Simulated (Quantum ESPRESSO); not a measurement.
# Monolayer T-MgI2: surface electronic structure, part 2 of 6

How far below the vacuum do the levels of monolayer T-MgI2 lie, and where along the normal do they sit?

Quantum ESPRESSO 7.5; DFT, PBEsol, plane waves, ultrasoft GBRV pseudopotentials, scalar-relativistic (the session's first sound run).

So far: Set-up; Projected DOS and spectra.

## Step 3: Relaxing the atoms

System of this step: MgI2. The cell holds 3 atoms: 2 I and 1 Mg. Its edges and angles: a = 4.140 Å, b = 4.140 Å, c = 18.440 Å, α = 90.0°, β = 90.0°, γ = 120.0°. It derives from MgI2. How the cell was made: sheets cut from a layered crystal; 1 sheet. Regions: L1, 1 atom (1 I); L2, 1 atom (1 Mg); L3, 1 atom (1 I). Vacuum lies along c.

Levels and vacuum steps follow bond lengths, so the atoms are relaxed first. A dispersion term is on.

File relax.in:

```
&control
  calculation = 'relax'
  prefix = 'pes'
  outdir = './tmp'
  pseudo_dir = './pp'
  tprnfor = .true.
  nstep = 45
  forc_conv_thr = 0.00117
/
&system
  ibrav = 0
  nat = 3
  ntyp = 2
  ecutwfc = 40.0
  ecutrho = 200.0
  occupations = 'smearing'
  nbnd = 20
  smearing = 'fd'
  degauss = 0.00147
  vdw_corr = 'dft-d3'
  dftd3_version = 4
/
&electrons
  conv_thr = 1.8e-08
  mixing_beta = 0.3
  electron_maxstep = 120
  mixing_mode = 'local-TF'
/
&ions
/
ATOMIC_SPECIES
I 126.9045 i_pbesol_v1.uspp.F.UPF
Mg 24.3050 mg_pbesol_v1.4.uspp.F.UPF
CELL_PARAMETERS angstrom
 4.140000000 0.000000000 0.000000000
 -2.070000000 3.585345172 0.000000000
 0.000000000 0.000000000 18.440000000
ATOMIC_POSITIONS crystal
I 0.333333333 0.666666667 0.593275488
Mg 0.000000000 0.000000000 0.500000000
I 0.666666667 0.333333333 0.406724512
K_POINTS automatic
6 6 1 0 0 0
```

Run with:

```
OMP_NUM_THREADS=1 mpirun -n 4 pw.x -nk 4 -in relax.in > relax.out
```

The log of the run:

```text
[banner, memory and clock lines left out]
Program PWSCF v.7.5 starts

          URL

     Message from routine setup:
     using ibrav=0 with symmetry is DISCOURAGED, use correct ibrav instead

     G-vector sticks info

     bravais-lattice index     =            0
     lattice parameter (alat)  =       7.8235  a.u.
     unit-cell volume          =    1847.0933 (a.u.)^3
     number of atoms/cell      =            3
     number of atomic types    =            2
     number of electrons       =        24.00
     number of Kohn-Sham states=           20
     kinetic-energy cutoff     =      40.0000  Ry
     charge density cutoff     =     200.0000  Ry
     scf convergence threshold =      1.8E-08
     mixing beta               =       0.3000
     number of iterations used =            8  local-TF  mixing
     energy convergence thresh.=      1.0E-04
     force convergence thresh. =      1.2E-03
     Exchange-correlation= SLA  PW   PSX  PSC
                           (   1   4  10   8   0   0   0)
     nstep                     =           45

     celldm(1)=   7.823466  celldm(2)=   0.000000  celldm(3)=   0.000000
     celldm(4)=   0.000000  celldm(5)=   0.000000  celldm(6)=   0.000000

     crystal axes: (cart. coord. in units of alat)
               a(1) = (   1.000000   0.000000   0.000000 )
               a(2) = (  -0.500000   0.866025   0.000000 )
               a(3) = (   0.000000   0.000000   4.454106 )

     reciprocal axes: (cart. coord. in units 2 pi/alat)
               b(1) = (  1.000000  0.577350 -0.000000 )
               b(2) = (  0.000000  1.154701  0.000000 )
               b(3) = (  0.000000 -0.000000  0.224512 )

     PseudoPot. # 1 for I  read from file:
     ./pp/i_pbesol_v1.uspp.F.UPF
     Pseudo is Ultrasoft + core correction, Zval =  7.0
     Generated by new atomic code, or converted to UPF format
     Using radial grid of  893 points,  6 beta functions with:
                l(1) =   0
                l(2) =   0
                l(3) =   1
                l(4) =   1
                l(5) =   2
                l(6) =   2
     Q(r) pseudized with  8 coefficients,  rinner =    1.500   1.500   1.500
                                                       1.500   1.500

     PseudoPot. # 2 for Mg read from file:
     ./pp/mg_pbesol_v1.4.uspp.F.UPF
     Pseudo is Ultrasoft, Zval = 10.0
     Generated by new atomic code, or converted to UPF format
     Using radial grid of  821 points,  7 beta functions with:
                l(1) =   0
                l(2) =   0
                l(3) =   0
                l(4) =   1
                l(5) =   1
                l(6) =   2
                l(7) =   2
     Q(r) pseudized with  8 coefficients,  rinner =    1.200   1.200   1.200
                                                       1.200   1.200

     atomic species   valence    mass     pseudopotential
     I                 7.00   126.90450     I ( 1.00)
     Mg               10.00    24.30500     Mg( 1.00)

     12 Sym. Ops., with inversion, found

   Cartesian axes

     site n.     atom                  positions (alat units)
         1        I      tau(   1) = (  -0.0000000   0.5773503   2.6425121  )
         2        Mg     tau(   2) = (   0.0000000   0.0000000   2.2270531  )
         3        I      tau(   3) = (   0.5000000   0.2886751   1.8115942  )

     DFT-D3 Dispersion Correction (3-body terms):
       Reference C6 values for interpolation:

         atom   Coordination number   C6
         Mg         0.000          1366.75
         Mg         0.963           902.54
         Mg         1.950           351.12
         I          0.000           703.93
         I          0.997           717.00

       Values used:

         atom   Coordination number  R0_AB[au]  C6      C8
         I          3.544            3.532    717.00  65856.01
         Mg         5.889            3.292    351.12  31436.69
         I          3.544            3.532    717.00  65856.01

         Molecular C6 ( Ry / a.u.^6 ) =      5164.80

     number of k points=     7  Fermi-Dirac smearing, width (Ry)=  0.0015
                       cart. coord. in units 2pi/alat
        k(    1) = (   0.0000000   0.0000000   0.0000000), wk =   0.0555556
        k(    2) = (   0.0000000   0.1924501   0.0000000), wk =   0.3333333
        k(    3) = (   0.0000000   0.3849002   0.0000000), wk =   0.3333333
        k(    4) = (   0.0000000  -0.5773503   0.0000000), wk =   0.1666667
        k(    5) = (   0.1666667   0.2886751   0.0000000), wk =   0.3333333
        k(    6) = (   0.1666667   0.4811252   0.0000000), wk =   0.6666667
        k(    7) = (   0.3333333   0.5773503   0.0000000), wk =   0.1111111

     Dense  grid:    88387 G-vectors     FFT dimensions: (  36,  36, 160)

     Smooth grid:    63213 G-vectors     FFT dimensions: (  32,  32, 144)

     Check: negative core charge=   -0.000002

     Initial potential from superposition of free atoms

     starting charge      23.6996, renormalised to      24.0000

     negative rho (up, down):  4.279E-04 0.000E+00
     Starting wfcs are   13 randomized atomic wfcs +    7 random wfcs

     per-process dynamical memory:    67.5 Mb

     Self-consistent Calculation

     iteration #  1     ecut=    40.00 Ry     beta= 0.30
     Davidson diagonalization with overlap
     ethr =  1.00E-02,  avg # of iterations =  8.1

     Threshold (ethr) on eigenvalues was too large:
     Diagonalizing with lowered threshold

     Davidson diagonalization with overlap
     ethr =  2.81E-04,  avg # of iterations =  3.1

     negative rho (up, down):  1.690E-04 0.000E+00

     total energy              =    -255.67097999 Ry
     estimated scf accuracy    <       0.06756843 Ry

     iteration #  2     ecut=    40.00 Ry     beta= 0.30
     Davidson diagonalization with overlap
     ethr =  2.82E-04,  avg # of iterations =  1.0

     negative rho (up, down):  1.900E-06 0.000E+00

     total energy              =    -255.64113972 Ry
     estimated scf accuracy    <       0.04719064 Ry

     iteration #  3     ecut=    40.00 Ry     beta= 0.30
     Davidson diagonalization with overlap
     ethr =  1.97E-04,  avg # of iterations =  3.7

     negative rho (up, down):  2.020E-08 0.000E+00

     total energy              =    -255.64727001 Ry
     estimated scf accuracy    <       0.00339944 Ry

     iteration #  4     ecut=    40.00 Ry     beta= 0.30
     Davidson diagonalization with overlap
     ethr =  1.42E-05,  avg # of iterations =  4.1

     negative rho (up, down):  1.430E-08 0.000E+00

     total energy              =    -255.64740222 Ry
     estimated scf accuracy    <       0.00045960 Ry

[...]
total energy              =    -255.64898732 Ry
     estimated scf accuracy    <          6.4E-09 Ry

     iteration #  8     ecut=    40.00 Ry     beta= 0.30
     Davidson diagonalization with overlap
     ethr =  2.65E-11,  avg # of iterations =  1.3

[...]
total energy              =    -255.64898732 Ry
     estimated scf accuracy    <          8.8E-10 Ry

     iteration #  9     ecut=    40.00 Ry     beta= 0.30
     Davidson diagonalization with overlap
     ethr =  3.68E-12,  avg # of iterations =  2.3

[...]
End of self-consistent calculation

[...]
k = 0.0000-0.5774 0.0000 (  7926 PWs)   bands (ev):

[...]
k = 0.1667 0.4811 0.0000 (  7906 PWs)   bands (ev):

[...]
k = 0.3333 0.5774 0.0000 (  7932 PWs)   bands (ev):

[...]
5.2760   5.5051   5.5051   5.7726

     the Fermi energy is    -1.7425 ev

!    total energy              =    -255.64898732 Ry
     estimated scf accuracy    <          6.6E-10 Ry
     smearing contrib. (-TS)   =       0.00000000 Ry
     internal energy E=F+TS    =    -255.64898732 Ry

     The total energy is F=E-TS. E is the sum of the following terms:
     one-electron contribution =    -544.07191476 Ry
     hartree contribution      =     270.56673725 Ry
     xc contribution           =    -112.44893178 Ry
     ewald contribution        =     130.34739981 Ry
     DFT-D3 Dispersion         =      -0.04227784 Ry

     convergence has been achieved in   9 iterations

     negative rho (up, down):  8.048E-05 0.000E+00

     Forces acting on atoms (cartesian axes, Ry/au):

     atom    1 type  1   force =     0.00000000    0.00000000   -0.00022995
     atom    2 type  2   force =     0.00000000   -0.00000000    0.00000000
     atom    3 type  1   force =    -0.00000000   -0.00000000    0.00022995

     Total force =     0.000325     Total SCF correction =     0.000045
     SCF correction compared to forces is large: reduce conv_thr to get better values
     Energy error            =      2.3E-04 Ry
     Gradient error          =      2.3E-04 Ry/Bohr

     number of scf cycles    =   6
     number of bfgs steps    =   5

     energy             old  =    -255.6487550497 Ry
     energy             new  =    -255.6489873200 Ry

     CASE: energy            _new < energy            _old

     new trust radius        =       0.0022452521 bohr
     new conv_thr            =       0.0000000002 Ry

ATOMIC_POSITIONS (crystal)
I                0.3333333330        0.6666666670        0.5897312451
Mg               0.0000000000       -0.0000000000        0.5000000000
I                0.6666666670        0.3333333330        0.4102687549

     XML data file
     NEW-OLD atomic charge density approx. for the potential

     Check: negative core charge=   -0.000002

     negative rho (up, down):  8.064E-05 0.000E+00

     per-process dynamical memory:    72.2 Mb

     Self-consistent Calculation

     iteration #  1     ecut=    40.00 Ry     beta= 0.30
     Davidson diagonalization with overlap
     ethr =  1.00E-06,  avg # of iterations =  2.0

     Threshold (ethr) on eigenvalues was too large:
     Diagonalizing with lowered threshold

     Davidson diagonalization with overlap
     ethr =  3.89E-10,  avg # of iterations =  5.0

     negative rho (up, down):  8.077E-05 0.000E+00

     total energy              =    -255.64898784 Ry
     estimated scf accuracy    <       0.00000014 Ry

     iteration #  2     ecut=    40.00 Ry     beta= 0.30
     Davidson diagonalization with overlap
     ethr =  5.93E-10,  avg # of iterations =  1.0

     negative rho (up, down):  8.122E-05 0.000E+00

     total energy              =    -255.64898781 Ry
     estimated scf accuracy    <       0.00000009 Ry

     iteration #  3     ecut=    40.00 Ry     beta= 0.30
     Davidson diagonalization with overlap
     ethr =  3.84E-10,  avg # of iterations =  1.9

     negative rho (up, down):  8.070E-05 0.000E+00

     total energy              =    -255.64898782 Ry
     estimated scf accuracy    <          3.7E-09 Ry

     iteration #  4     ecut=    40.00 Ry     beta= 0.30
     Davidson diagonalization with overlap
     ethr =  1.53E-11,  avg # of iterations =  1.4

     negative rho (up, down):  8.042E-05 0.000E+00

     total energy              =    -255.64898782 Ry
     estimated scf accuracy    <          9.8E-10 Ry

     iteration #  5     ecut=    40.00 Ry     beta= 0.30
     Davidson diagonalization with overlap
     ethr =  4.07E-12,  avg # of iterations =  2.0

     negative rho (up, down):  8.051E-05 0.000E+00

     End of self-consistent calculation

          k = 0.0000 0.0000 0.0000 (  7841 PWs)   bands (ev):

[...]
3.8363   3.8363   3.8839   5.1511

          k = 0.0000 0.1925 0.0000 (  7863 PWs)   bands (ev):

[...]
3.6381   4.2263   4.3041   4.7305

          k = 0.0000 0.3849 0.0000 (  7880 PWs)   bands (ev):

[...]
4.0746   4.6639   4.8051   5.1371

          k = 0.0000-0.5774 0.0000 (  7926 PWs)   bands (ev):

   -77.6075 -44.5626 -44.5617 -44.5609 -14.1467 -13.9888  -6.4624  -5.8291
    -4.2658  -4.0870  -3.5872  -3.3347   0.7637   2.5433   2.7366   3.7492
     4.6135   5.5158   5.5764   5.9272

          k = 0.1667 0.2887 0.0000 (  7884 PWs)   bands (ev):

   -77.6075 -44.5621 -44.5617 -44.5610 -14.4611 -14.0702  -5.8112  -5.0101
    -4.5844  -3.6964  -3.6060  -3.2822   1.9848   3.1236   3.2672   3.7858
     4.1174   4.3268   4.5097   4.6729

          k = 0.1667 0.4811 0.0000 (  7906 PWs)   bands (ev):

   -77.6075 -44.5624 -44.5619 -44.5609 -14.1623 -13.9763  -6.2129  -5.6052
    -4.7406  -4.3041  -3.7645  -3.4267   1.4786   3.1781   3.5417   3.8186
     4.3556   4.9858   5.6119   5.8417

          k = 0.3333 0.5774 0.0000 (  7932 PWs)   bands (ev):

   -77.6075 -44.5622 -44.5622 -44.5609 -14.0007 -14.0007  -6.0770  -5.3893
    -5.3893  -4.8495  -3.6424  -3.6424   1.6332   3.6079   3.6079   5.0974
     5.2793   5.5036   5.5036   5.7721

     the Fermi energy is    -1.7417 ev

!    total energy              =    -255.64898782 Ry
     estimated scf accuracy    <          1.3E-10 Ry
     smearing contrib. (-TS)   =       0.00000000 Ry
     internal energy E=F+TS    =    -255.64898782 Ry

     The total energy is F=E-TS. E is the sum of the following terms:
     one-electron contribution =    -544.23877849 Ry
     hartree contribution      =     270.65035906 Ry
     xc contribution           =    -112.44964086 Ry
     ewald contribution        =     130.43135888 Ry
     DFT-D3 Dispersion         =      -0.04228640 Ry

     convergence has been achieved in   5 iterations

     negative rho (up, down):  8.051E-05 0.000E+00

     Forces acting on atoms (cartesian axes, Ry/au):

     atom    1 type  1   force =     0.00000000    0.00000000    0.00000838
     atom    2 type  2   force =     0.00000000    0.00000000    0.00000000
     atom    3 type  1   force =     0.00000000   -0.00000000   -0.00000838

     Total force =     0.000012     Total SCF correction =     0.000004
     SCF correction compared to forces is large: reduce conv_thr to get better values
     Energy error            =      5.0E-07 Ry
     Gradient error          =      8.4E-06 Ry/Bohr

     bfgs converged in   7 scf cycles and   6 bfgs steps
     (criteria: energy <  1.0E-04 Ry, force <  1.2E-03 Ry/Bohr)

     End of BFGS Geometry Optimization

     Final energy             =    -255.6489878159 Ry

     File ./tmp/pes.bfgs deleted, as requested
Begin final coordinates

ATOMIC_POSITIONS (crystal)
I                0.3333333330        0.6666666670        0.5897312451
Mg               0.0000000000       -0.0000000000        0.5000000000
I                0.6666666670        0.3333333330        0.4102687549
End final coordinates

     XML data file, charge density, pseudopotentials, collected wavefunctions

                                        0.00s GPU  (     412 calls)
```

Elapsed: 57 s, on 4 MPI ranks of Arm Neoverse V2, shared host.

The steps of the relaxation:

```
step  energy less that of the first step (eV)  largest force (eV/Å)
   1                                   0.0000                0.3137
   2                                  -0.0039                0.2841
   3                                  -0.0077                0.2514
   4                                  -0.0125                0.2021
   5                                  -0.0177                0.1252
   6                                  -0.0209                0.0059
   7                                  -0.0209                0.0002
```

The atoms that moved most (Å):

```
atom     dx     dy      dz  length
  I3  0.000  0.000   0.065   0.065
  I1  0.000  0.000  -0.065   0.065
```

The relaxed structure:

```xyz
3
Lattice="4.1400 0.0000 0.0000 -2.0700 3.5853 0.0000 0.0000 0.0000 18.4400" Properties=species:S:1:pos:R:3
I     0.0000    2.3902   10.8746
Mg    0.0000    0.0000    9.2200
I     2.0700    1.1951    7.5654
```

This step gave:

```yaml
free_energy: -3478.2817 eV
fermi_energy: -1.742 eV
gap_on_the_k_mesh: 3.638 eV
```

The relaxation ends 7.0 meV an atom lower, with a largest force of 2.2e-4 eV/Å.

(Part 2 of 6 ends here.)

[Logs are printed without paths, hosts, clocks, repeated set-up lines and the standing remarks that a program may print on its own settings, such as how far it seeks lower states.]

[Hosts, paths, dates, database ids (printed as entryN), source tags and the programs' standing remarks are cut or masked in the printed files.]

[Maps of the electrostatic potential energy from the unnamed code leave out the sawtooth potential of an applied field or a dipole correction, so their vacuum need not be flat; work functions include it.]
